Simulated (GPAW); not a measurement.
# How MoP absorbs and reflects light, part 2 of 2

Aim: the dielectric function of MoP, and the optical constants that follow from it.

GPAW 26.7.0; DFT, PBE, plane-wave PAW (GPAW data sets), scalar-relativistic, RPA, optical limit.

So far. Step 2 (Ground state): There are states at the Fermi level within the smearing, so the occupations stay smeared and the carriers get a Drude term.

## Step 4: Dielectric function, RPA

Transitions between filled and empty bands, summed over the zone, give the optical response, so mesh, band count and broadening shape it.

The induced potential is part of this response.

This step: DFT, PBE, plane-wave PAW (GPAW data sets), scalar-relativistic, RPA, optical limit (GPAW 26.7.0).

df.py reads:

```python
from gpaw.response.df import DielectricFunction

df = DielectricFunction('full.gpw', frequencies={'type': 'nonlinear', 'domega0': 0.03, 'omega2': 8},
                        ecut=50,
                        eta=0.15,
                        nbands=34,
                        rate=0.05,
                        txt='df.txt')
for direction in ['x', 'z']:
    df.get_dielectric_function(xc='RPA', direction=direction, filename=f'df_{direction}.csv')
```

Started as:

```console
OMP_NUM_THREADS=1 python df.py
```

Numbers of over 12 decimals in the logs are rounded to 6 here.

The program printed:

```text
Using integrator: PointIntegrator
NonLinearFrequencyDescriptor(from 0.000 to 104.051 eV, 544 points)
Nonperiodic BCs:  [False False False]
Using integrator: PointIntegrator
NonLinearFrequencyDescriptor(from 0.000 to 104.051 eV, 544 points)
Nonperiodic BCs:  [False False False]
Using integrator: PointIntegrator

Calculating chi0 body with:
    Ground state adapter containing:
    Number of spins: 1
    Number of kpoints: 1584
    Number of irreducible kpoints: 114
    Number of completely occupied states: 9
    Number of partially occupied states: 11

    Linear response parametrization:
    q_c: [0.0, 0.0, 0.0]
    Number of frequency points: 544
    Planewave cutoff: 50.0
    Number of bands: 34
    Number of planewaves: 21
    Broadening (eta): 0.15

Integrating chi0 body.

Symmetries of q_c:
    Direct symmetries (Uq -> q): 12
    Indirect symmetries (TUq -> q): 12
In total 24 allowed symmetries.

114 groups of equivalent kpoints. 92.803030% reduction.

Integral kind: spectral function

Calculating chi0 optical extensions with:
    Ground state adapter containing:
    Number of spins: 1
    Number of kpoints: 1584
    Number of irreducible kpoints: 114
    Number of completely occupied states: 9
    Number of partially occupied states: 11

    Linear response parametrization:
    Number of frequency points: 544
    Planewave cutoff: 50.0
    Number of bands: 34
    Number of planewaves: 21
    Broadening (eta): 0.15
Integrating chi0 head and wings.

Symmetries of q_c:
    Direct symmetries (Uq -> q): 12
    Indirect symmetries (TUq -> q): 12
In total 24 allowed symmetries.

114 groups of equivalent kpoints. 92.803030% reduction.

Integral kind: spectral function wings

Calculating drude chi0 with:
    Number of frequency points:544
    Plasma frequency decay rate: 0.05 eV

    Ground state adapter containing:
    Number of spins: 1
    Number of kpoints: 1584
    Number of irreducible kpoints: 114
    Number of completely occupied states: 9
    Number of partially occupied states: 11

Symmetries of q_c:
    Direct symmetries (Uq -> q): 12
    Indirect symmetries (TUq -> q): 12
In total 24 allowed symmetries.

114 groups of equivalent kpoints. 92.803030% reduction.

Integral kind: intraband
Plasma frequency:
[[5.29+0.j 0.  -0.j 0.  +0.j]
 [0.  -0.j 5.29+0.j 0.  +0.j]
 [0.  +0.j 0.  +0.j 6.56+0.j]]
```

Elapsed: 14 s, on 1 thread of Arm Neoverse V1, shared host; peak memory 0.23 GiB.

Sum at mesh points, not converged in k. Table of Im ε by photon energy; read off at these points:

| photon energy (eV) | E ∥ x | E ∥ z |
| --- | --- | --- |
| 0.500 | 24.7 | 34.4 |
| 0.750 | 16.5 | 11.6 |
| 0.911 | 18.6 | 8.49 |
| 1.000 | 17.6 | 7.11 |
| 1.250 | 10.1 | 5.46 |
| 1.500 | 9.05 | 9.73 |
| 1.750 | 11.3 | 17.1 |
| 1.876 | 12.9 | 19.1 |
| 2.000 | 14.7 | 16.5 |
| 2.250 | 15.7 | 10.9 |
| 2.500 | 16.7 | 12.4 |
| 2.750 | 14.7 | 15.0 |
| 3.000 | 15.9 | 15.8 |
| 3.250 | 11.0 | 13.9 |
| 3.500 | 9.12 | 14.1 |
| 3.750 | 8.14 | 11.3 |
| 4.000 | 7.93 | 10.1 |
| 4.250 | 8.25 | 11.3 |
| 4.500 | 8.51 | 14.4 |
| 4.750 | 11.2 | 20.9 |
| 5.000 | 13.4 | 23.0 |
| 5.250 | 12.0 | 24.3 |
| 5.318 | 12.2 | 24.7 |
| 5.500 | 12.6 | 22.4 |
| 5.750 | 13.8 | 15.7 |
| 6.000 | 14.6 | 13.5 |
| 6.250 | 15.2 | 13.9 |
| 6.387 | 15.4 | 13.1 |
| 6.500 | 14.1 | 11.3 |
| 6.750 | 10.7 | 8.43 |
| 7.000 | 11.9 | 9.03 |
| 7.250 | 10.4 | 8.18 |
| 7.500 | 7.95 | 6.42 |
| 7.750 | 6.27 | 6.23 |
| 8.000 | 5.25 | 6.57 |
| 8.250 | 4.74 | 7.69 |
| 8.500 | 3.94 | 6.91 |
| 8.750 | 4.30 | 6.81 |
| 9.000 | 4.36 | 6.40 |
| 9.250 | 4.42 | 6.07 |
| 9.500 | 4.46 | 5.05 |
| 9.750 | 5.55 | 5.04 |
| 10.000 | 5.34 | 4.40 |
| 10.250 | 4.89 | 3.88 |
| 10.500 | 4.11 | 3.64 |
| 10.750 | 4.00 | 2.82 |
| 11.000 | 4.19 | 2.88 |
| 11.250 | 4.19 | 3.09 |
| 11.500 | 4.04 | 3.20 |
| 11.750 | 4.03 | 2.44 |
| 12.000 | 3.58 | 2.23 |
| 12.250 | 3.11 | 1.84 |
| 12.500 | 2.77 | 1.86 |
| 12.750 | 2.37 | 2.00 |
| 13.000 | 2.33 | 2.37 |
| 13.250 | 2.35 | 2.02 |
| 13.500 | 2.13 | 1.43 |
| 13.750 | 1.67 | 1.14 |

Values under 1 per cm are given as 1; sum at mesh points, not converged in k. The absorption coefficient by photon energy:

| photon energy (eV) | E ∥ x (1/cm) | E ∥ z (1/cm) |
| --- | --- | --- |
| 0.492 | 4.7e5 | 6.2e5 |
| 1.010 | 3.9e5 | 4.7e5 |
| 1.486 | 2.4e5 | 2.3e5 |
| 1.985 | 3.9e5 | 5.3e5 |
| 2.508 | 6.1e5 | 4.5e5 |
| 3.018 | 8.0e5 | 7.0e5 |
| 3.510 | 6.6e5 | 8.0e5 |
| 3.980 | 5.9e5 | 6.6e5 |
| 4.516 | 6.4e5 | 8.4e5 |
| 4.981 | 1.1e6 | 1.5e6 |
| 5.515 | 1.2e6 | 2.1e6 |
| 6.021 | 1.5e6 | 1.9e6 |
| 6.494 | 2.0e6 | 2.1e6 |
| 6.985 | 1.9e6 | 1.9e6 |
| 7.496 | 2.1e6 | 1.9e6 |
| 8.026 | 1.9e6 | 1.7e6 |
| 8.516 | 1.6e6 | 2.0e6 |
| 9.023 | 1.6e6 | 2.2e6 |
| 9.483 | 1.6e6 | 2.3e6 |
| 10.026 | 2.0e6 | 2.3e6 |
| 10.519 | 2.0e6 | 2.3e6 |
| 11.029 | 2.0e6 | 2.1e6 |
| 11.479 | 2.2e6 | 2.3e6 |
| 12.023 | 2.3e6 | 2.3e6 |
| 12.504 | 2.3e6 | 2.1e6 |
| 13.000 | 2.2e6 | 2.3e6 |
| 13.512 | 2.4e6 | 2.4e6 |

The reflectivity at normal incidence has structure finer than the step of the table below, so its rows give means over 0.5 eV, whole bins alone (the curve runs from 0.305 to 14.0 eV). Peaks (eV: height): E ∥ x 3.06: 48.0, 6.55: 54.2, 7.55: 58.0, 10.31: 45.7, 12.59: 54.1; E ∥ z 1.91: 49.1, 2.98: 45.1, 5.66: 62.0, 6.55: 62.0, 10.66: 61.4, 12.18: 61.8, 13.60: 68.2.

Sum at mesh points, not converged in k. Table of reflectivity at normal incidence by photon energy; means over each step:

| photon energy (eV) | E ∥ x (%) | E ∥ z (%) |
| --- | --- | --- |
| 1.0 | 64.7 | 83.9 |
| 1.5 | 37.7 | 38.0 |
| 2.0 | 42.3 | 45.7 |
| 2.5 | 45.3 | 39.9 |
| 3.0 | 45.5 | 44.1 |
| 3.5 | 37.2 | 42.2 |
| 4.0 | 32.0 | 37.1 |
| 4.5 | 34.3 | 43.8 |
| 5.0 | 40.9 | 52.5 |
| 5.5 | 41.5 | 59.6 |
| 6.0 | 46.2 | 57.1 |
| 6.5 | 52.0 | 59.8 |
| 7.0 | 51.7 | 54.9 |
| 7.5 | 57.6 | 54.3 |
| 8.0 | 54.7 | 46.5 |
| 8.5 | 47.0 | 49.8 |
| 9.0 | 39.3 | 52.4 |
| 9.5 | 35.5 | 55.2 |
| 10.0 | 41.6 | 57.3 |
| 10.5 | 44.0 | 59.1 |
| 11.0 | 41.1 | 55.3 |
| 11.5 | 44.0 | 56.0 |
| 12.0 | 49.4 | 60.7 |
| 12.5 | 52.8 | 56.6 |
| 13.0 | 51.4 | 52.9 |
| 13.5 | 55.4 | 65.2 |

The loss function −Im 1/ε at q → 0 has structure finer than the step of the table below, so its rows give means over 0.25 eV, whole bins alone (the curve runs from 0.305 to 14.0 eV). Peaks (eV: height): E ∥ x 1.348: 0.124, 3.764: 0.107, 9.483: 0.215, 10.735: 0.207, 13.169: 0.220; E ∥ z 1.314: 0.172, 2.206: 0.0768, 7.966: 0.138, 11.103: 0.171, 12.833: 0.240.

Sum at mesh points, not converged in k. Table of loss function −Im 1/ε at q → 0 by energy loss; means over each step:

| energy loss (eV) | E ∥ x | E ∥ z |
| --- | --- | --- |
| 0.50 | 0.00381 | 0.00156 |
| 0.75 | 0.0224 | 0.00413 |
| 1.00 | 0.0448 | 0.0162 |
| 1.25 | 0.0875 | 0.110 |
| 1.50 | 0.0843 | 0.0727 |
| 1.75 | 0.0543 | 0.0457 |
| 2.00 | 0.0479 | 0.0587 |
| 2.25 | 0.0499 | 0.0717 |
| 2.50 | 0.0534 | 0.0528 |
| 2.75 | 0.0618 | 0.0481 |
| 3.00 | 0.0631 | 0.0543 |
| 3.25 | 0.0885 | 0.0596 |
| 3.50 | 0.102 | 0.0641 |
| 3.75 | 0.105 | 0.0733 |
| 4.00 | 0.0901 | 0.0648 |
| 4.25 | 0.0816 | 0.0485 |
| 4.50 | 0.0684 | 0.0394 |
| 4.75 | 0.0592 | 0.0376 |
| 5.00 | 0.0642 | 0.0405 |
| 5.25 | 0.0723 | 0.0410 |
| 5.50 | 0.0704 | 0.0427 |
| 5.75 | 0.0674 | 0.0522 |
| 6.00 | 0.0662 | 0.0644 |
| 6.25 | 0.0653 | 0.0632 |
| 6.50 | 0.0679 | 0.0625 |
| 6.75 | 0.0849 | 0.0827 |
| 7.00 | 0.0797 | 0.0879 |
| 7.25 | 0.0760 | 0.0863 |
| 7.50 | 0.0839 | 0.104 |
| 7.75 | 0.0970 | 0.124 |
| 8.00 | 0.117 | 0.133 |
| 8.25 | 0.136 | 0.113 |
| 8.50 | 0.173 | 0.116 |
| 8.75 | 0.199 | 0.114 |
| 9.00 | 0.199 | 0.111 |
| 9.25 | 0.209 | 0.112 |
| 9.50 | 0.211 | 0.113 |
| 9.75 | 0.179 | 0.119 |
| 10.00 | 0.165 | 0.115 |
| 10.25 | 0.164 | 0.127 |
| 10.50 | 0.185 | 0.121 |
| 10.75 | 0.205 | 0.133 |
| 11.00 | 0.201 | 0.165 |
| 11.25 | 0.191 | 0.170 |
| 11.50 | 0.190 | 0.151 |
| 11.75 | 0.182 | 0.143 |
| 12.00 | 0.172 | 0.152 |
| 12.25 | 0.179 | 0.164 |
| 12.50 | 0.179 | 0.201 |
| 12.75 | 0.197 | 0.231 |
| 13.00 | 0.212 | 0.206 |
| 13.25 | 0.215 | 0.171 |
| 13.50 | 0.192 | 0.148 |
| 13.75 | 0.195 | 0.166 |

The Im ε, E ∥ x has structure finer than the step of the table below, so its rows give means over 0.5 eV, whole bins alone (the curve runs from 0.305 to 14.0 eV). Peaks (eV: height): without local fields 0.91: 18.7, 2.51: 17.1, 6.39: 15.4, 9.82: 6.4; with local fields 0.91: 18.6, 2.51: 16.8, 6.39: 15.4.

Sum at mesh points, not converged in k. Table of Im ε, E ∥ x by photon energy; means over each step:

| photon energy (eV) | without local fields | with local fields |
| --- | --- | --- |
| 1.0 | 16.2 | 16.2 |
| 1.5 | 9.46 | 9.41 |
| 2.0 | 14.1 | 14.0 |
| 2.5 | 16.2 | 15.9 |
| 3.0 | 14.2 | 14.3 |
| 3.5 | 8.94 | 9.35 |
| 4.0 | 7.92 | 7.96 |
| 4.5 | 9.19 | 9.03 |
| 5.0 | 12.7 | 12.6 |
| 5.5 | 12.9 | 12.7 |
| 6.0 | 14.7 | 14.7 |
| 6.5 | 13.5 | 13.5 |
| 7.0 | 11.3 | 11.3 |
| 7.5 | 8.06 | 8.07 |
| 8.0 | 5.35 | 5.33 |
| 8.5 | 4.31 | 4.17 |
| 9.0 | 4.68 | 4.38 |
| 9.5 | 5.16 | 4.67 |
| 10.0 | 5.98 | 5.38 |
| 10.5 | 4.73 | 4.22 |
| 11.0 | 4.82 | 4.18 |
| 11.5 | 4.56 | 4.06 |
| 12.0 | 3.85 | 3.58 |
| 12.5 | 2.96 | 2.76 |
| 13.0 | 2.50 | 2.34 |
| 13.5 | 2.07 | 2.08 |

From ε follow the optical constants at some laser and lamp lines:

| wavelength (nm) | n x | k x | R (%) x | 1/α x | n z | k z | R (%) z | 1/α z |
| --- | --- | --- | --- | --- | --- | --- | --- | --- |
| 1064 | 2.03 | 3.301 | 59.6 | 26 nm | 0.89 | 3.135 | 73.3 | 27 nm |
| 532 | 3.57 | 2.232 | 44.8 | 19 nm | 3.13 | 1.679 | 37.0 | 25 nm |
| 450 | 3.15 | 2.331 | 44.4 | 15 nm | 3.69 | 2.043 | 43.6 | 18 nm |
| 405 | 2.90 | 2.665 | 48.0 | 12 nm | 3.34 | 2.281 | 44.4 | 14 nm |
| 308 | 2.74 | 1.475 | 32.2 | 17 nm | 3.16 | 1.589 | 36.2 | 15 nm |
| 248 | 3.17 | 2.114 | 42.0 | 9.3 nm | 3.86 | 2.979 | 52.5 | 6.6 nm |
| 193 | 2.55 | 2.979 | 52.5 | 5.2 nm | 1.91 | 3.295 | 60.5 | 4.7 nm |

In reflection the computed colour is light grey: x = 0.316, y = 0.323, luminous reflectivity 43 %.

## Step 5: What came out

In words: At this level (PBE, RPA) MoP is a metal. The mesh is too coarse to trust the carriers' weight, the reflectivity or the colour to better than tens of per cent. In reflection the computed colour is light grey: x = 0.316, y = 0.323, luminous reflectivity 43 %. The carriers' damping of 0.05 eV is typed, not computed; it shapes the response at the lowest energies. In this version of GPAW the matrix elements of the optical limit are incomplete, which can lower ε − 1 by up to a tenth where first-row anions or d states rule, and shift it by more in d metals. GPAW's carrier term has the form −ωp²/(ω + i·rate)², which damps like twice the rate and fails at low energy, so the curves leave the lowest energies out. The sum runs over mesh points 0.19 Å⁻¹ apart with no interpolation, so peaks are partly noise of the mesh, and the Drude plasma energy, a sum over the Fermi surface, isn't converged.

[Machine, clock and banner lines and Python warnings are left out of the logs.]

[Logs are printed without paths, hosts, clocks, repeated set-up lines and the standing remarks that a program may print on its own settings, such as how far it seeks lower states.]

[Hosts, paths, dates, database ids (printed as entryN), source tags and the programs' standing remarks are cut or masked in the printed files.]
